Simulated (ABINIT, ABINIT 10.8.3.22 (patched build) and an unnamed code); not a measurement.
## NaCl (Fm-3m): one GW calculation in two programs

Wanted: a cross-check of GW on NaCl (Fm-3m) between programs and kinds of potentials.

Method: PBE and many-body steps on it, plane waves, in ABINIT 10.8.3.22 (patched build) and the unnamed code.

Report form: the programs' logs are mostly left out.

The database entry behind the starting cell differs from later determinations by our own check (an axis about 0.4 % short against later determinations), so it need not match the best structure at ambient conditions.

## Step 1: Set-up

Symmetry: Fm-3m, No. 225, cubic system. Conventional cell: a = 5.620 Å, b = 5.620 Å, c = 5.620 Å, α = 90.00°, β = 90.00°, γ = 90.00°. Na has 6 Cl at 2.81 Å nearest. Nearest to Cl lie 6 Na at 2.81 Å. Farther neighbours and most contacts between anions are not listed.

The cell and positions come from the Crystallography Open Database and are kept as given unless a step says otherwise.

## Step 2: Empty states on the mesh, 4×4×4 mesh, 88 bands

This step: ABINIT 10.8.3.22 (patched build); DFT, PBE, plane waves, norm-conserving pseudopotentials.

The sums over transitions need many empty states on a uniform mesh; this step solves for them.

The input, run.abi:

```
acell 3*1.0 Angstrom
rprim 
  0.000000000000 2.810000000000 2.810000000000
  2.810000000000 0.000000000000 2.810000000000
  2.810000000000 2.810000000000 0.000000000000
ntypat 2
znucl 11 17
natom 2
typat 1 2
xred 
  0.000000000000 0.000000000000 0.000000000000
  0.500000000000 0.500000000000 0.500000000000
pp_dirpath "pseudos"
pseudos "Na.upf, Cl.upf"
ecut 38
ngkpt 4 4 4
nshiftk 1
shiftk 0 0 0
kptopt 1
chksymbreak 0
iscf -2
irdden 1
istwfk *1
nband 88
nbdbuf 8
tolwfr 1e-09
nstep 60
prtvol 0
indata_prefix "in"
outdata_prefix "out"
tmpdata_prefix "tmp"
```

On the command line:

```console
$ abinit run.abi > log
```

Numbers from this step:

```
gap                                                           : 5.150 eV
k of the valence top                                          : 0, 0, 0
k of the conduction bottom                                    : 0, 0, 0
least direct gap                                              : 5.150 eV
k points computed                                             : 8
lowest point of the top converged band, above the valence top : 76.1511 eV
```

On this mesh the gap is 5.150 eV.

The density comes from a self-consistent run that is not shown.

## Step 3: Screening, 4×4×4 mesh, 37 bands, screening to 114.3 eV

The RPA dielectric matrix is built and inverted for each q.

This step: RPA screening on PBE, plane waves, norm-conserving pseudopotentials.

Edit run.abi of step 2 so:

```diff
@@ -20,10 +20,11 @@
 chksymbreak 0
-iscf -2
-irdden 1
 istwfk *1
-nband 88
-nbdbuf 8
-tolwfr 1e-09
-nstep 60
-prtvol 0
+occopt 1
+irdwfk 1
+optdriver 3
+nband 37
+ecuteps 4.2
+inclvkb 2
+awtr 1
+symchi 1
 indata_prefix "in"
```

On the command line:

```console
$ abinit run.abi > log
```

This step gave:

```
ε∞ with local fields, on this mesh, along the program's q direction : 2.360
the same without local fields                                       : 2.774
plasma frequency                                                    : 22.30 eV
plane waves in the screening matrix                                 : 113
```

Local fields lower ε∞ by 15 %. On a Γ-centred mesh this coarse the value itself is usually too large, while a short band sum pulls it down.

## Step 4: ABINIT, norm-conserving, Godby-Needs plasmon pole

The self-energy is evaluated for the states that the input lists, and the levels follow from it, in one-shot runs by the linearised quasiparticle equation.

This step: G0W0 on PBE, plane waves, norm-conserving pseudopotentials.

Edit run.abi of step 3 so:

```diff
@@ -23,8 +23,15 @@
 irdwfk 1
-optdriver 3
+optdriver 4
 nband 37
+gwcalctyp 0
+ecutsigx 38
+symsigma 1
+nkptgw 1
+kptgw 
+  0.0000000000 0.0000000000 0.0000000000
+bdgw 
+  6 12
 ecuteps 4.2
-inclvkb 2
-awtr 1
-symchi 1
+irdscr 1
+ppmodel 1
 indata_prefix "in"
```

On the command line:

```console
$ abinit run.abi > log
```

Numbers from this step:

```yaml
g0w0_gap_on_the_points_computed: 7.917 eV
starting_gap_on_the_mesh: 5.150 eV
k_of_the_valence_top: 0, 0, 0
k_of_the_conduction_bottom: 0, 0, 0
z_at_the_valence_top: 0.816
z_at_the_conduction_bottom: 0.867
least_direct_g0w0_gap_on_the_computed_points: 7.917 eV
```

The gap on the mesh goes from 5.15 eV to 7.92 eV, a correction of +2.77 eV.

## Step 5: Screening, 4×4×4 mesh, 37 bands, screening to 114.3 eV

This step: RPA screening on PBE, plane waves, norm-conserving pseudopotentials.

Edit run.abi of step 4 so:

```diff
@@ -23,15 +23,14 @@
 irdwfk 1
-optdriver 4
+optdriver 3
 nband 37
-gwcalctyp 0
-ecutsigx 38
-symsigma 1
-nkptgw 1
-kptgw 
-  0.0000000000 0.0000000000 0.0000000000
-bdgw 
-  6 12
 ecuteps 4.2
-irdscr 1
-ppmodel 1
+inclvkb 2
+awtr 1
+symchi 1
+gwcalctyp 2
+nfreqre 16
+freqremax 40 eV
+nfreqim 8
+spmeth 1
+nomegasf 120
 indata_prefix "in"
```

On the command line:

```console
$ abinit run.abi > log
```

Numbers from this step:

* ε∞ with local fields, on this mesh, along the program's q direction: 2.363
* the same without local fields: 2.778
* plasma frequency: 22.30 eV
* plane waves in the screening matrix: 113

## Step 6: ABINIT, norm-conserving, contour deformation

This step: G0W0 on PBE, plane waves, norm-conserving pseudopotentials.

Edit run.abi of step 5 so:

```diff
@@ -23,14 +23,14 @@
 irdwfk 1
-optdriver 3
+optdriver 4
 nband 37
+gwcalctyp 2
+ecutsigx 38
+symsigma 1
+nkptgw 1
+kptgw 
+  0.0000000000 0.0000000000 0.0000000000
+bdgw 
+  6 12
 ecuteps 4.2
-inclvkb 2
-awtr 1
-symchi 1
-gwcalctyp 2
-nfreqre 16
-freqremax 40 eV
-nfreqim 8
-spmeth 1
-nomegasf 120
+irdscr 1
 indata_prefix "in"
```

On the command line:

```console
$ abinit run.abi > log
```

This step gave:

```
G0W0 gap on the points computed              : 7.876 eV
starting gap on the mesh                     : 5.150 eV
k of the valence top                         : 0, 0, 0
k of the conduction bottom                   : 0, 0, 0
Z at the valence top                         : 0.8
Z at the conduction bottom                   : 0.859
least direct G0W0 gap on the computed points : 7.876 eV
```

Against G0W0 in ABINIT (4×4×4 mesh, 37 bands, screening to 114.3 eV, Godby-Needs plasmon pole), the gap moves by −0.041 eV.

## Step 7: unnamed code, norm-conserving, Godby-Needs plasmon pole

This step: unnamed code; G0W0 on PBE, plane waves, norm-conserving pseudopotentials.

G0W0 replaces the xc potential by the self-energy, built once from these orbitals. Only a window of levels is corrected, while the sums run over the empty bands that the input names.

The input, input.yaml:

```yaml
crystal:
  lattice:
    - [0.0, 2.81, 2.81]
    - [2.81, 0.0, 2.81]
    - [2.81, 2.81, 0.0]
  atoms:
    - { symbol: Na, position: [0.0, 0.0, 0.0] }
    - { symbol: Cl, position: [0.5, 0.5, 0.5] }
kpoints:
  mp_grid: { grid: [4, 4, 4] }
hamiltonian:
  xc: pbe
  pseudopotentials: { kind: nc, accuracy: standard }
scf:
  occupations: { method: fixed }
gw:
  n_empty_bands: 29
  ecut_chi: 114.29
  qp_bands: [v2, c2]
  qp_kpoints: [[0.0, 0.0, 0.0]]
  screening: { model: godby_needs }
  pair_densities: pseudo
  plasmon_pole_fit_frequency: 22.2968
basis:
  ecutwfc: 1034.03
```

On the command line:

```console
$ dft run input.yaml --threads 1 --pin off --max-ram 1382MiB --backend cpu --events-out ev --progress --plain --runs-dir out
```

It took 5.1 s on 1 thread; peak memory 0.29 GiB.

This step gave:

```yaml
g0w0_gap_on_the_points_computed: 7.916 eV
starting_gap_on_the_mesh: 5.149 eV
z_at_the_valence_top: 0.8140
z_at_the_conduction_bottom: 0.8650
k_of_the_valence_top: 0, 0, 0
k_of_the_conduction_bottom: 0, 0, 0
gap_by_the_linearised_equation: 7.941 eV
```

Against G0W0 in ABINIT (4×4×4 mesh, 37 bands, screening to 114.3 eV, Godby-Needs plasmon pole), the gap moves by −0.001 eV.

## Step 8: unnamed code, PAW, contour deformation

This step: G0W0 on PBE, plane waves, PAW.

input.yaml, the sections that differ from step 7:

```yaml
hamiltonian:
  xc: pbe
gw:
  n_empty_bands: 29
  ecut_chi: 114.29
  qp_bands: [v2, c2]
  qp_kpoints: [[0.0, 0.0, 0.0]]
  screening: { model: contour_deformation }
# crystal, kpoints, scf: as in step 7
# basis: removed
```

Run time: 2.2 s. Hardware: 1 thread; peak memory 0.25 GiB.

This step gave:

```
G0W0 gap on the points computed : 7.729 eV
starting gap on the mesh        : 5.148 eV
Z at the valence top            : 0.8012
Z at the conduction bottom      : 0.8591
k of the valence top            : 0, 0, 0
k of the conduction bottom      : 0, 0, 0
gap by the linearised equation  : 7.763 eV
```

Against G0W0 in ABINIT (4×4×4 mesh, 37 bands, screening to 114.3 eV, contour deformation), the gap moves by −0.147 eV.

## Step 9: unnamed code, norm-conserving, contour deformation

This step: G0W0 on PBE, plane waves, norm-conserving pseudopotentials.

Edit input.yaml of step 8 so:

```diff
@@ -12,2 +12,3 @@
   xc: pbe
+  pseudopotentials: { kind: nc, accuracy: standard }
 scf:
@@ -20 +21,4 @@
   screening: { model: contour_deformation }
+  pair_densities: pseudo
+basis:
+  ecutwfc: 1034.03
```

Wall time 5.2 s (1 thread); peak memory 0.27 GiB.

Numbers from this step:

```
G0W0 gap on the points computed : 7.878 eV
starting gap on the mesh        : 5.149 eV
k of the valence top            : 0, 0, 0
k of the conduction bottom      : 0, 0, 0
gap by the linearised equation  : 7.918 eV
```

Against G0W0 in ABINIT (4×4×4 mesh, 37 bands, screening to 114.3 eV, contour deformation), the gap moves by +0.002 eV.

## Step 10: The runs together

Times are wall times on the hardware named with each run, good to a factor of about two.

| run | mesh | bands | screening cutoff (eV) | DFT gap (eV) | gap on the mesh (eV) | direct (eV) | ε∞ used | time |
| --- | --- | --- | --- | --- | --- | --- | --- | --- |
| ABINIT, norm-conserving, Godby-Needs plasmon pole | 4×4×4 | 37 | 114.3 | 5.150 | 7.917 | 7.917 | 2.36 | - |
| ABINIT, norm-conserving, contour deformation | 4×4×4 | 37 | 114.3 | 5.150 | 7.876 | 7.876 | 2.36 | - |
| unnamed code, norm-conserving, Godby-Needs plasmon pole | 4×4×4 | 37 | 114.29 | 5.149 | 7.916 | - | 2.36 | 5.1 s |
| unnamed code, PAW, contour deformation | 4×4×4 | 37 | 114.29 | 5.148 | 7.729 | - | 2.36 | 2.2 s |
| unnamed code, norm-conserving, contour deformation | 4×4×4 | 37 | 114.29 | 5.149 | 7.878 | - | 2.36 | 5.2 s |

## Step 11: Summary of results

```json
{
 "ABINIT, norm-conserving, Godby-Needs plasmon pole": "7.917 eV",
 "ABINIT, norm-conserving, contour deformation": "7.876 eV",
 "unnamed code, norm-conserving, Godby-Needs plasmon pole": "7.916 eV",
 "unnamed code, PAW, contour deformation": "7.729 eV",
 "unnamed code, norm-conserving, contour deformation": "7.878 eV",
 "known limits": "not at the basis limit; coarse k mesh"
}
```

In words: unnamed code, norm-conserving, Godby-Needs plasmon pole lies −0.001 eV from ABINIT, norm-conserving, Godby-Needs plasmon pole; the starts differ by −0.001 eV and the shifts by +0.001 eV. The unnamed code solves the quasiparticle equation for its root while ABINIT linearises it; linearised, the unnamed code gives 7.941 eV, +0.024 eV from ABINIT. The unnamed code, PAW, contour deformation lies −0.147 eV from ABINIT, norm-conserving, contour deformation; the starts differ by −0.002 eV and the shifts by −0.145 eV. The unnamed code solves the quasiparticle equation for its root while ABINIT linearises it; linearised, the unnamed code gives 7.763 eV, −0.113 eV from ABINIT. The unnamed code, norm-conserving, contour deformation lies +0.002 eV from ABINIT, norm-conserving, contour deformation; the starts differ by −0.001 eV and the shifts by +0.003 eV. The unnamed code solves the quasiparticle equation for its root while ABINIT linearises it; linearised, the unnamed code gives 7.918 eV, +0.042 eV from ABINIT. Rows with PAW differ in potentials and in the treatment of core-valence exchange; only pairs with norm-conserving files and the same frequency model test the programs themselves. The unnamed code builds its density on the GW mesh itself and its time holds the whole chain; ABINIT read a density from a denser mesh. Bands and cutoff are finite, so the gap is not at the basis limit. The miss can reach some tenths of an eV and take either sign; the mesh is an error of its own. In the G0W0 runs levels were corrected at 1 k point alone, so a gap called «on the mesh» is the least over those, and an edge elsewhere would be missed. The 4×4×4 mesh is coarse for this cell (its supercell is 16 Å along the shortest edge). The RPA ε∞ on it, from the PBE start, is 2.36; such meshes misread the long-range screening, most where the gap is narrow.

[Paths, hosts, dates, memory and timing lines, banners, echoed tables and standing remarks are left out of the program output.]

[Logs are printed without paths, hosts, clocks, repeated set-up lines and the standing remarks that a program may print on its own settings, such as how far it seeks lower states.]

[Runs of the session that timed out or met a known fault of the program may be left out.]

[Hosts, paths, dates, database ids (printed as entryN), source tags and the programs' standing remarks are cut or masked in the printed files.]

[G0W0 gaps are taken among the corrected bands and points alone; a level outside them can change the order at an edge.]

[Where the unnamed code stands beside ABINIT at settings called matched, ABINIT's density can come from a denser mesh and the files from another edition; pairs whose starting gaps differed by over 0.03 eV were left out, so agreement reads better than it is.]
